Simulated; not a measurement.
# Collinear magnetic orders of BaNa2V2CoO8

Does BaNa2V2CoO8 prefer parallel or opposed moments?

Method: PBEsol with U = 3.5 eV on Co d and U = 3.2 eV on V d; plane-wave spin-polarised DFT, collinear, default PAW files, self-consistent single point.

This is a report of a sequence of runs, with most program output left out.

## (1) The structure

The structure is trigonal, space group P-3m1 (No. 164). The conventional cell has a = 5.549 Å, b = 5.549 Å, c = 7.074 Å, α = 90.00°, β = 90.00°, γ = 120.00°. Nearest to Na lie 10 O at 2.35 to 2.92 Å. Nearest to Ba lie 12 O at 2.78 to 3.20 Å. Nearest to V lie 4 O at 1.68 to 1.69 Å. Co has 6 O at 2.07 Å nearest. O has 1 V at 1.68 Å and 1 Na at 2.35 Å and 3 Ba at 3.20 Å nearest. O has 1 V at 1.69 Å and 1 Co at 2.07 Å and 3 Na at 2.78 to 2.92 Å and 1 Ba at 2.78 Å nearest. Farther neighbours and most contacts between anions are not listed.

## (2) Run 1 (ferro +++)

The first start has every moment pointing the same way.

File input.yaml:

```yaml
crystal:
  lattice:
    - [5.5489, 0.0, 0.0]
    - [-2.77445, 4.8054883631, 0.0]
    - [0.0, 0.0, 7.0741]
  atoms:
    - { symbol: Na, position: [0.6666666667, 0.3333333333, 0.6659] }
    - { symbol: Na, position: [0.3333333333, 0.6666666667, 0.3341] }
    - { symbol: Ba, position: [0.0, 0.0, 0.0] }
    - { symbol: V, position: [0.3333333333, 0.6666666667, 0.7642], spin: 2.0 }
    - { symbol: V, position: [0.6666666667, 0.3333333333, 0.2358], spin: 2.0 }
    - { symbol: Co, position: [0.0, 0.0, 0.5], spin: 3.0 }
    - { symbol: O, position: [0.6666666667, 0.3333333333, 0.9981] }
    - { symbol: O, position: [0.3333333333, 0.6666666667, 0.0019] }
    - { symbol: O, position: [0.338, 0.169, 0.3193] }
    - { symbol: O, position: [0.831, 0.169, 0.3193] }
    - { symbol: O, position: [0.831, 0.662, 0.3193] }
    - { symbol: O, position: [0.169, 0.338, 0.6807] }
    - { symbol: O, position: [0.169, 0.831, 0.6807] }
    - { symbol: O, position: [0.662, 0.831, 0.6807] }
magnetization:
  spin_polarized: true
kpoints:
  mp_grid: { grid: [6, 6, 4] }
hamiltonian:
  xc: pbesol
  hubbard:
    sites: [{ species: Co, l: d, u_eff: 3.5 }, { species: V, l: d, u_eff: 3.2 }]
    projectors: ortho-atomic
scf:
  occupations: { method: fermi_dirac, width: 0.1 }
checkpoint:
  write: ground.run
  compress: false
  write_wavefunctions: false
  write_every: 100000
```

Command:

```bash
$ dft run input.yaml --threads 8 --pin off --max-ram 16384MiB --backend cpu --events-out ev --progress --plain --runs-dir out
```

Run time: 3.2 min. Hardware: 8 threads of Arm Neoverse V2, shared host; peak memory 5.5 GiB; 25 min of CPU time.

Site moment by atom:

| atom | site moment (μB) |
| --- | --- |
| Na1 | 0.00 |
| Na2 | 0.00 |
| Ba3 | 0.00 |
| V4 | 0.05 |
| V5 | 0.05 |
| Co6 | 2.56 |
| O7 | 0.00 |
| O8 | 0.00 |
| O9 | 0.02 |
| O10 | 0.02 |
| O11 | 0.02 |
| O12 | 0.02 |
| O13 | 0.02 |
| O14 | 0.02 |

The run ends ferromagnetic, with moments up to 2.56 μB; some typed moments fell under 0.15 μB.

## (3) Start 2: ferri ++−

Now an order with opposed moments, at the same cutoff and smearing.

To compare like with like, the orbital state of the lowest run so far is carried over.

File input.yaml:

```yaml
crystal:
  lattice:
    - [5.5489, 0.0, 0.0]
    - [-2.77445, 4.8054883631, 0.0]
    - [0.0, 0.0, 7.0741]
  atoms:
    - { symbol: Na, position: [0.6666666667, 0.3333333333, 0.6659] }
    - { symbol: Na, position: [0.3333333333, 0.6666666667, 0.3341] }
    - { symbol: Ba, position: [0.0, 0.0, 0.0] }
    - { symbol: V, position: [0.3333333333, 0.6666666667, 0.7642], spin: 2.0 }
    - { symbol: V, position: [0.6666666667, 0.3333333333, 0.2358], spin: 2.0 }
    - { symbol: Co, position: [0.0, 0.0, 0.5], spin: -3.0 }
    - { symbol: O, position: [0.6666666667, 0.3333333333, 0.9981] }
    - { symbol: O, position: [0.3333333333, 0.6666666667, 0.0019] }
    - { symbol: O, position: [0.338, 0.169, 0.3193] }
    - { symbol: O, position: [0.831, 0.169, 0.3193] }
    - { symbol: O, position: [0.831, 0.662, 0.3193] }
    - { symbol: O, position: [0.169, 0.338, 0.6807] }
    - { symbol: O, position: [0.169, 0.831, 0.6807] }
    - { symbol: O, position: [0.662, 0.831, 0.6807] }
magnetization:
  spin_polarized: true
kpoints:
  mp_grid: { grid: [6, 6, 4] }
hamiltonian:
  xc: pbesol
  hubbard:
    occupation_matrices:
      a3_more:
        matrix:
          - [0.3705, 0.0, 0.0003, 0.0, 0.0]
          - [0.0, 0.3373, 0.0, 0.0, 0.0275]
          - [0.0003, 0.0, 0.3366, 0.0281, 0.0]
          - [0.0, 0.0, 0.0281, 0.343, 0.0]
          - [0.0, 0.0275, 0.0, 0.0, 0.343]
      a3_less:
        matrix:
          - [0.3577, 0.0, 0.0003, 0.0013, 0.0]
          - [0.0, 0.337, 0.0, 0.0, 0.0201]
          - [0.0003, 0.0, 0.3334, 0.0217, 0.0]
          - [0.0013, 0.0, 0.0217, 0.3173, 0.0]
          - [0.0, 0.0201, 0.0, 0.0, 0.3256]
      a4_more:
        matrix:
          - [0.3705, 0.0, 0.0003, 0.0, 0.0]
          - [0.0, 0.3373, 0.0, 0.0, 0.0275]
          - [0.0003, 0.0, 0.3366, 0.0281, 0.0]
          - [0.0, 0.0, 0.0281, 0.343, 0.0]
          - [0.0, 0.0275, 0.0, 0.0, 0.343]
      a4_less:
        matrix:
          - [0.3577, 0.0, 0.0003, 0.0013, 0.0]
          - [0.0, 0.337, 0.0, 0.0, 0.0201]
          - [0.0003, 0.0, 0.3334, 0.0217, 0.0]
          - [0.0013, 0.0, 0.0217, 0.3173, 0.0]
          - [0.0, 0.0201, 0.0, 0.0, 0.3256]
      a5_more:
        matrix:
          - [0.9932, 0.0, -0.0005, 0.0005, 0.0]
          - [0.0, 0.9882, 0.0, 0.0, -0.0036]
          - [-0.0005, 0.0, 0.9888, -0.0048, 0.0]
          - [0.0005, 0.0, -0.0048, 0.9934, 0.0]
          - [0.0, -0.0036, 0.0, 0.0, 0.9916]
      a5_less:
        matrix:
          - [0.8991, 0.0, 0.2341, -0.1191, 0.0]
          - [0.0, 0.2599, 0.0, 0.0, -0.2893]
          - [0.2341, 0.0, 0.1829, 0.0112, 0.0]
          - [-0.1191, 0.0, 0.0112, 0.0963, 0.0]
          - [0.0, -0.2893, 0.0, 0.0, 0.8687]
    sites:
      - { site: 3, l: d, u_eff: 3.2, starting_ns: [{ spin: up, occupation_matrix: a3_more }, { spin: down, occupation_matrix: a3_less }] }
      - { site: 4, l: d, u_eff: 3.2, starting_ns: [{ spin: up, occupation_matrix: a4_more }, { spin: down, occupation_matrix: a4_less }] }
      - { site: 5, l: d, u_eff: 3.5, starting_ns: [{ spin: up, occupation_matrix: a5_less }, { spin: down, occupation_matrix: a5_more }] }
    projectors: ortho-atomic
scf:
  occupations: { method: fermi_dirac, width: 0.1 }
  lower_state_search: "off"
checkpoint:
  write: ground.run
  compress: false
  write_wavefunctions: false
  write_every: 100000
output:
  write_density: true
  write_potential: true
  elf: true
  volumetric_format: npy
```

Wall time 25 s (8 threads); peak memory 1.8 GiB; 3.3 min of CPU time.

Site moment by atom:

| atom | site moment (μB) |
| --- | --- |
| Na1 | 0.00 |
| Na2 | 0.00 |
| Ba3 | 0.00 |
| V4 | -0.05 |
| V5 | -0.05 |
| Co6 | -2.56 |
| O7 | 0.00 |
| O8 | 0.00 |
| O9 | -0.02 |
| O10 | -0.02 |
| O11 | -0.02 |
| O12 | -0.02 |
| O13 | -0.02 |
| O14 | -0.02 |

The run ends ferromagnetic, with moments up to 2.56 μB; some typed moments fell under 0.15 μB.

Spin density in the ac plane at fractional y = 0.333, with atoms of Na and V and O within 0.2 Å of it.

Values in e/Å³, 19 rows by 15 columns, each cell a mean:
```
 0.000  0.000  0.000  0.000  0.000  0.000  0.000  0.000  0.001  0.003  0.002  0.002  0.001  0.000  0.000
 0.000  0.000  0.000  0.000  0.000  0.000  0.000  0.000  0.000  0.000  0.000  0.000  0.000  0.000  0.000
 0.000  0.000 -0.001  0.000  0.000  0.000  0.000  0.000  0.000  0.000  0.000  0.000  0.000  0.000  0.000
 0.000 -0.001 -0.001 -0.001  0.000  0.000  0.000  0.000  0.000  0.000  0.000  0.000  0.000  0.000  0.000
 0.000 -0.003 -0.006 -0.004 -0.001  0.000  0.000  0.000  0.000  0.000  0.000  0.000  0.000  0.000  0.000
-0.002 -0.015 -0.034 -0.024 -0.006 -0.001  0.000  0.000  0.000  0.000  0.000  0.000  0.000  0.000  0.000
-0.003 -0.021 -0.056 -0.039 -0.009 -0.001  0.000  0.000  0.000  0.000  0.000  0.000  0.000  0.000  0.000
 0.000 -0.005 -0.012 -0.009 -0.002  0.000  0.000  0.000  0.000  0.000  0.000  0.000  0.000  0.000  0.000
 0.001  0.000 -0.001  0.000  0.000  0.001  0.000  0.000  0.000  0.000  0.000  0.000  0.000  0.000  0.000
 0.000 -0.002 -0.003 -0.002  0.000  0.001  0.000  0.000  0.000  0.000  0.000  0.000  0.000  0.000  0.000
 0.000 -0.001 -0.003 -0.002  0.000  0.000  0.000  0.000  0.000  0.000  0.000  0.000  0.000  0.000  0.000
 0.000  0.000 -0.001 -0.001  0.000 -0.001 -0.001  0.000  0.000 -0.001 -0.001  0.000  0.000 -0.001 -0.001
-0.001  0.000  0.000  0.000  0.000 -0.002 -0.002 -0.002 -0.002 -0.006 -0.011 -0.003 -0.002 -0.002 -0.002
-0.001  0.000  0.000  0.000  0.000 -0.001 -0.003 -0.007 -0.016 -0.035 -0.045 -0.024 -0.011 -0.005 -0.002
 0.000  0.000  0.000  0.000  0.000 -0.001 -0.002 -0.008 -0.024 -0.054 -0.067 -0.038 -0.015 -0.005 -0.001
 0.000  0.000  0.000  0.000  0.000  0.000 -0.001 -0.003 -0.007 -0.019 -0.025 -0.012 -0.005 -0.002 -0.001
 0.000  0.000  0.000  0.000  0.000  0.000 -0.001 -0.001 -0.001 -0.002 -0.003 -0.001 -0.001 -0.001  0.000
 0.000  0.000  0.000  0.000  0.000  0.000  0.000  0.000  0.000  0.002  0.003  0.001  0.000  0.000  0.000
 0.000  0.000  0.000  0.000  0.000  0.000  0.000  0.000  0.002  0.006  0.007  0.004  0.001  0.000  0.000
```
Columns run along a (5.5 Å), rows up along c (7.1 Å). Atoms in or near the plane, at fractional coordinates: Na at (0.67, 0.67), V at (0.67, 0.24), O at (0.67, 0.00), O at (0.17, 0.68).

Valence density in the ac plane at fractional y = 0.333, with atoms of Na and V and O within 0.2 Å of it. It is the smooth field of the valence electrons, not physical close to the nuclei.

Values in e/Å³, 19 rows by 15 columns, each cell a mean:
```
 0  0  0  0  0  0  0  0  1  4  5  3  1  0  0
 0  0  0  0  0  0  0  0  0  1  2  1  0  0  0
 0  0  0  0  0  0  0  0  0  0  0  0  0  0  0
 0  0  1  1  0  0  0  0  0  0  0  0  0  0  0
 0  2  3  2  1  0  0  0  0  2  3  1  0  0  0
 1  3  6  5  2  0  0  0  1 10 13  5  0  0  0
 1  3  5  4  1  0  0  0  2 11 15  6  0  0  0
 0  1  2  1  1  0  0  0  0  3  4  1  0  0  0
 0  0  0  0  0  0  0  0  0  0  0  0  0  0  0
 0  0  0  0  0  0  0  0  0  0  0  0  0  0  0
 0  0  0  0  0  0  0  0  0  0  0  0  0  0  0
 0  0  0  0  0  0  0  0  0  0  0  0  0  0  0
 0  0  0  0  0  1  1  1  1  2  3  1  1  1  1
 0  0  0  0  0  0  1  1  2  8 10  5  1  1  1
 0  0  0  0  0  0  0  0  3 10 13  6  1  0  0
 0  0  0  0  0  0  0  0  1  5  6  3  1  0  0
 0  0  0  0  0  0  0  0  1  1  2  1  0  0  0
 0  0  0  0  0  0  0  0  1  3  3  2  0  0  0
 0  0  0  0  0  0  0  0  2  5  7  3  1  0  0
```
Columns run along a (5.5 Å), rows up along c (7.1 Å). Atoms in or near the plane, at fractional coordinates: Na at (0.67, 0.67), V at (0.67, 0.24), O at (0.67, 0.00), O at (0.17, 0.68).

ELF in the ac plane at fractional y = 0.333, with atoms of Na and V and O within 0.2 Å of it. It is the smooth field of the valence electrons, not physical close to the nuclei.

Values, 19 rows by 15 columns, each cell a mean:
```
0.02 0.04 0.05 0.05 0.03 0.02 0.11 0.55 0.81 0.74 0.67 0.81 0.73 0.33 0.04
0.02 0.04 0.05 0.04 0.03 0.02 0.06 0.38 0.72 0.83 0.84 0.79 0.59 0.19 0.03
0.10 0.19 0.23 0.21 0.15 0.06 0.03 0.12 0.34 0.45 0.47 0.41 0.24 0.06 0.03
0.42 0.61 0.69 0.66 0.54 0.28 0.06 0.02 0.04 0.08 0.10 0.06 0.03 0.02 0.13
0.68 0.80 0.77 0.79 0.77 0.53 0.13 0.02 0.23 0.47 0.51 0.38 0.09 0.03 0.30
0.76 0.78 0.50 0.63 0.80 0.62 0.15 0.05 0.50 0.50 0.41 0.57 0.27 0.03 0.36
0.72 0.79 0.62 0.70 0.79 0.55 0.12 0.06 0.52 0.47 0.36 0.56 0.29 0.03 0.30
0.51 0.74 0.80 0.79 0.65 0.34 0.06 0.02 0.32 0.56 0.58 0.49 0.14 0.02 0.15
0.15 0.38 0.53 0.48 0.27 0.09 0.03 0.01 0.03 0.15 0.20 0.09 0.02 0.02 0.04
0.05 0.07 0.11 0.10 0.06 0.06 0.11 0.12 0.06 0.02 0.02 0.04 0.09 0.13 0.08
0.21 0.07 0.04 0.05 0.13 0.31 0.45 0.42 0.21 0.07 0.06 0.13 0.32 0.45 0.41
0.52 0.19 0.05 0.09 0.36 0.61 0.70 0.60 0.23 0.10 0.10 0.14 0.42 0.66 0.68
0.65 0.29 0.05 0.13 0.48 0.72 0.77 0.57 0.22 0.45 0.56 0.31 0.35 0.70 0.76
0.63 0.27 0.05 0.12 0.46 0.70 0.72 0.38 0.38 0.71 0.75 0.59 0.30 0.58 0.74
0.44 0.15 0.03 0.07 0.29 0.53 0.51 0.19 0.49 0.74 0.72 0.69 0.28 0.34 0.56
0.14 0.04 0.02 0.03 0.09 0.20 0.20 0.09 0.30 0.59 0.63 0.49 0.16 0.14 0.23
0.03 0.02 0.02 0.02 0.02 0.04 0.08 0.15 0.26 0.36 0.39 0.32 0.21 0.11 0.06
0.02 0.03 0.05 0.04 0.03 0.02 0.10 0.44 0.71 0.74 0.72 0.75 0.61 0.26 0.04
0.02 0.04 0.06 0.05 0.03 0.02 0.13 0.58 0.80 0.61 0.46 0.75 0.74 0.37 0.05
```
Columns run along a (5.5 Å), rows up along c (7.1 Å). Atoms in or near the plane, at fractional coordinates: Na at (0.67, 0.67), V at (0.67, 0.24), O at (0.67, 0.00), O at (0.17, 0.68).

## (4) Order 3, typed as ferri +−+

A self-consistent run from these starting moments shows which magnetic state they lead to.

To compare like with like, the orbital state of the lowest run so far is carried over.

Edit input.yaml of step 3 so:

```diff
@@ -10,4 +10,4 @@
     - { symbol: V, position: [0.3333333333, 0.6666666667, 0.7642], spin: 2.0 }
-    - { symbol: V, position: [0.6666666667, 0.3333333333, 0.2358], spin: 2.0 }
-    - { symbol: Co, position: [0.0, 0.0, 0.5], spin: -3.0 }
+    - { symbol: V, position: [0.6666666667, 0.3333333333, 0.2358], spin: -2.0 }
+    - { symbol: Co, position: [0.0, 0.0, 0.5], spin: 3.0 }
     - { symbol: O, position: [0.6666666667, 0.3333333333, 0.9981] }
@@ -72,4 +72,4 @@
       - { site: 3, l: d, u_eff: 3.2, starting_ns: [{ spin: up, occupation_matrix: a3_more }, { spin: down, occupation_matrix: a3_less }] }
-      - { site: 4, l: d, u_eff: 3.2, starting_ns: [{ spin: up, occupation_matrix: a4_more }, { spin: down, occupation_matrix: a4_less }] }
-      - { site: 5, l: d, u_eff: 3.5, starting_ns: [{ spin: up, occupation_matrix: a5_less }, { spin: down, occupation_matrix: a5_more }] }
+      - { site: 4, l: d, u_eff: 3.2, starting_ns: [{ spin: up, occupation_matrix: a4_less }, { spin: down, occupation_matrix: a4_more }] }
+      - { site: 5, l: d, u_eff: 3.5, starting_ns: [{ spin: up, occupation_matrix: a5_more }, { spin: down, occupation_matrix: a5_less }] }
     projectors: ortho-atomic
@@ -83,6 +83 @@
   write_every: 100000
-output:
-  write_density: true
-  write_potential: true
-  elf: true
-  volumetric_format: npy
```

Run time: 28 s. Hardware: 8 threads; peak memory 1.7 GiB; 3.7 min of CPU time.

Site moment by atom:

| atom | site moment (μB) |
| --- | --- |
| Na1 | 0.00 |
| Na2 | 0.00 |
| Ba3 | 0.00 |
| V4 | 0.05 |
| V5 | 0.05 |
| Co6 | 2.56 |
| O7 | 0.00 |
| O8 | 0.00 |
| O9 | 0.02 |
| O10 | 0.02 |
| O11 | 0.02 |
| O12 | 0.02 |
| O13 | 0.02 |
| O14 | 0.02 |

The run ends ferromagnetic, with moments up to 2.56 μB; some typed moments fell under 0.15 μB.

## (5) Energies of the orders

Lowest of the starts tried; no proof of the ground state; magnetic atoms are those with over 0.25 μB in the lowest state with moments; «order kept» is no where a typed moment turned over or fell under 0.15 μB. Ranking, by row:

| typed order | final state | order kept | energy over the lowest (meV an atom) | energy (meV a magnetic atom) | largest moment (μB) | net moment (μB a cell) | atoms |
| --- | --- | --- | --- | --- | --- | --- | --- |
| ferro +++ | ferromagnetic | no | 0 | 0 | 2.556 | 3 | 14 |
| ferri ++- | ferromagnetic | no | 0 | 0 | 2.556 | -3 | 14 |
| ferri +-+ | ferromagnetic | no | 0 | 0 | 2.556 | 3 | 14 |

## (6) Results

```
lowest state found                : ferromagnetic (typed ferro +++)
largest site moment in that state : 2.56 μB
net moment a cell in that state   : 3 μB
```

Of the runs that finished, the ferromagnetic state from the start «ferro +++» lies lowest, with moments up to 2.56 μB. A coupling run on the lowest state with moments reads a negative rotation (-0.023 meV a cell at q = (0.00, 0.00, -0.50) of its cell, a point of a coarse mesh), so another order, collinear or not, may lie lower; for orders in the ranking the self-consistent energies outweigh this reading.

What this leaves open: Only the starts of this study were tried, which is no proof of the ground state: further patterns and wavevectors are not in the ranking. The cell is a database entry; whether it is the phase that this substance takes at low temperature was not checked, so the results belong to this structure alone.

[Logs and program files are shortened in this print: banners, set-up blocks, solver, clock and traceback lines can be left out without a mark of their own.]

[Logs are printed without paths, hosts, clocks, repeated set-up lines and the standing remarks that a program may print on its own settings, such as how far it seeks lower states.]

[Hosts, paths, dates, database ids (printed as entryN), source tags and the programs' standing remarks are cut or masked in the printed files.]

[Where a cell is said to come from a database of computed structures, the database is the Materials Project.]
